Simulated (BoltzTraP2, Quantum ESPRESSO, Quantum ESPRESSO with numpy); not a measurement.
# Band extrema and thermoelectric coefficients of GaP, part 3 of 3

Wanted: the gap, valleys, effective masses and constant-relaxation-time transport of GaP.

Quantum ESPRESSO 7.5; DFT LDA, scalar-relativistic, plane waves, PseudoDojo norm-conserving pseudopotentials.

So far, gap (eV): step 7 (effective masses) 1.45. Also hole density-of-states mass at 300 K (m_e): step 8 (Boltzmann transport at constant relaxation time) 1.26.

**9. The same bands in BoltzTraP2 (continued)**

Resolved: 1.6 or more steps of the interpolation mesh to the thermal or Fermi wavevector, and some 400 points in the thermal shell; interpolated between the rows of .condtens and .halltens to the stated doping; x, y and z agree. Transport, by row:

```
T (K)  doping (cm^-3, + holes)  mu - E_VBM (eV)  S x (uV/K)  sigma/tau x (1/(Ω m s))  kappa_e/tau x (W/(m K s))  R_H xyz, B along z (cm³/C)  resolved by the mesh
  300                 -1.00e21            1.659       -52.4                  7.93e19                    5.82e14                    -0.00507                    no
  300                 -3.00e20            1.549      -104.3                  2.46e19                    1.70e14                     -0.0178                    no
  300                 -1.00e20            1.492      -172.6                  8.79e18                    5.21e13                     -0.0517                    no
  300                 -3.00e19            1.449      -266.2                  2.64e18                    1.54e13                      -0.174                    no
  300                 -1.00e19            1.417      -357.2                  8.75e17                    5.09e12                      -0.527                    no
  300                 -1.00e18            1.355      -553.9                  8.70e16                    5.06e11                        -5.3                    no
  300                  1.00e18           0.0916       554.8                  6.86e16                    3.50e11                        5.98                    no
  300                  1.00e19           0.0301       356.7                  6.96e17                    3.53e12                       0.596                    no
  300                  3.00e19          -0.0025       262.8                  2.14e18                    1.08e13                       0.199                    no
  300                  1.00e20          -0.0466       160.1                  7.32e18                    3.90e13                      0.0602                    no
  300                  3.00e20          -0.1113        89.9                  2.06e19                    1.40e14                      0.0186                    no
  300                  1.00e21          -0.2504        39.5                  6.25e19                    4.69e14                     0.00499                    no
  600                 -1.00e21            1.647      -109.1                  7.98e19                    1.07e15                    -0.00494                    no
  600                 -3.00e20            1.523      -182.1                  2.45e19                    3.12e14                     -0.0172                    no
  600                 -1.00e20            1.446      -264.3                  8.32e18                    1.02e14                     -0.0518                   yes
  600                 -3.00e19            1.376      -363.3                  2.51e18                    3.03e13                      -0.173                   yes
  600                 -1.00e19            1.317      -456.6                  8.39e17                    1.01e13                      -0.519                   yes
  600                 -1.00e18            1.197      -654.3                  8.40e16                    1.00e12                        -5.2                   yes
  600                  1.00e18            0.244       629.5                  6.97e16                    7.16e11                        5.72                   yes
  600                  1.00e19           0.1237       431.4                  6.98e17                    7.21e12                       0.572                   yes
  600                  3.00e19            0.064       337.4                  2.09e18                    2.19e13                        0.19                   yes
  600                  1.00e20           -0.008       236.3                  6.95e18                    7.54e13                      0.0564                   yes
  600                  3.00e20          -0.0923       151.5                  2.05e19                    2.39e14                      0.0181                    no
  600                  1.00e21          -0.2414        80.3                  6.32e19                    8.48e14                     0.00496                   yes
  900                 -1.00e21            1.624      -150.3                  7.94e19                    1.51e15                    -0.00485                   yes
  900                 -3.00e20            1.481      -235.3                  2.42e19                    4.48e14                     -0.0167                   yes
  900                 -1.00e20             1.38      -323.2                  8.13e18                    1.49e14                     -0.0505                   yes
  900                 -3.00e19            1.281      -424.4                  2.45e18                    4.44e13                      -0.169                   yes
  900                 -1.00e19            1.194      -518.3                  8.17e17                    1.48e13                      -0.507                   yes
  900                 -1.00e18            1.015      -715.5                  8.18e16                    1.58e12                       -5.06                   yes
  900                  1.00e18            0.417       678.1                  6.75e16                    1.19e12                        5.46                   yes
  900                  1.00e19           0.2375         481                  6.74e17                    1.07e13                       0.546                   yes
  900                  3.00e19             0.15       386.9                  2.02e18                    3.23e13                       0.182                   yes
  900                  1.00e20           0.0486       285.2                  6.70e18                    1.09e14                       0.054                   yes
  900                  3.00e20          -0.0591       196.8                  1.98e19                    3.37e14                      0.0176                   yes
  900                  1.00e21          -0.2254       114.5                  6.22e19                    1.17e15                     0.00492                   yes
```

Where its mesh resolves the carriers it lies within 1 µV/K of the own sums, in the mean over directions.

**10. Summary of results**

| Property | Result |
| --- | --- |
| gap | 1.448 eV, indirect |
| valence-band maximum | Γ |
| conduction-band minimum | Γ–X at 0.85 |
| electron masses (mₑ) | 0.229, 0.229, 1.03 |
| electron valleys | 6 |
| hole masses along [100], from the top branch down (mₑ) | 0.373, 0.373, 0.0974 |
| hole masses along [111], from the top branch down (mₑ) | 0.879, 0.879, 0.0749 |
| Seebeck coefficient at 300 K, n-type 1e19 cm⁻³ (x, y, z) | -352, -352, -352 µV/K |
| Seebeck coefficient at 300 K, p-type 1e19 cm⁻³ (x, y, z) | 353, 353, 353 µV/K |

What this shows: GaP has an indirect gap of 1.45 eV at this level, from Γ to Γ–X at 0.85, with conductivity masses of 0.31 mₑ (from the curvature) for electrons and 0.41 mₑ (thermal average) for holes. The conduction valley is strongly anisotropic: its heaviest mass is 4.5 times its lightest. A second conduction valley lies only 0.054 eV higher, within a few kT at 300 K, so it holds a share of the electrons that grows with its mass, and the mass of the lowest valley alone does not describe them. The valence top is 3-fold degenerate, so holes have several branches whose masses depend on direction. Spin–orbit coupling, left out here, would split a branch off, which lowers the hole density of states and the p-type Seebeck coefficient. At 1e20 cm⁻³ and 300 K the power factor over τ is larger for electrons, by a factor of 1.3; equal relaxation times are assumed, which favours heavy bands. BoltzTraP2 and the finer own interpolation differ by 0 µV/K in the median over 21 shared points, 1 at most. Between 1e17 and 1e18 cm⁻³ the Seebeck coefficient of holes falls by 198 µV/K, the (k/e) ln 10 = 198 µV/K a decade of a non-degenerate gas. The Lorenz number goes from 1.85 there (1.86 for one parabolic band at constant τ) to 2.38 at 1e21 cm⁻³, near the degenerate limit of 2.44, in 1e-8 V²/K². Semilocal functionals usually give gaps that are too small, and light masses that are too light along with them. Spin–orbit coupling is left out, which can shift and split bands of the heavier elements.

Measured cost of this study's runs, whether or not they are used above (LDA, GaP, 2 atoms), on shared hosts:

| program | run | k-mesh | cutoff | dense mesh | hardware | runs | wall time |
| --- | --- | --- | --- | --- | --- | --- | --- |
| Quantum ESPRESSO's pw.x | SCF | 6×6×6 | 80 Ry | – | 8 MPI ranks of Arm Neoverse V2 | 1 | 2 s |
| Quantum ESPRESSO's pw.x | SCF | 8×8×8 | 80 Ry | – | 8 MPI ranks of Arm Neoverse V2 | 1 | 4.3 s |
| Quantum ESPRESSO's pw.x | states at fixed density | 20×20×20 | 80 Ry | 20×20×20 | 8 MPI ranks of Arm Neoverse V2 | 1 | 19 s |
| Quantum ESPRESSO's pw.x | bands at fixed density | – | 80 Ry | – | 8 MPI ranks of Arm Neoverse V2 | 3 | 2.3 to 19 s each |
| BoltzTraP2 | BoltzTraP2 interpolation and integration | – | – | 20×20×20 | 8 threads of Arm Neoverse V2 | 1 | 4.8 s |

Each time is that of one step. Some steps read the files of earlier runs, which need not all be listed here.

[Launcher and loader lines and one remark on files are left out of these logs.]

[Logs are printed without paths, hosts, clocks, repeated set-up lines and the standing remarks that a program may print on its own settings, such as how far it seeks lower states.]

[Hosts, paths, dates, database ids (printed as entryN), source tags and the programs' standing remarks are cut or masked in the printed files.]
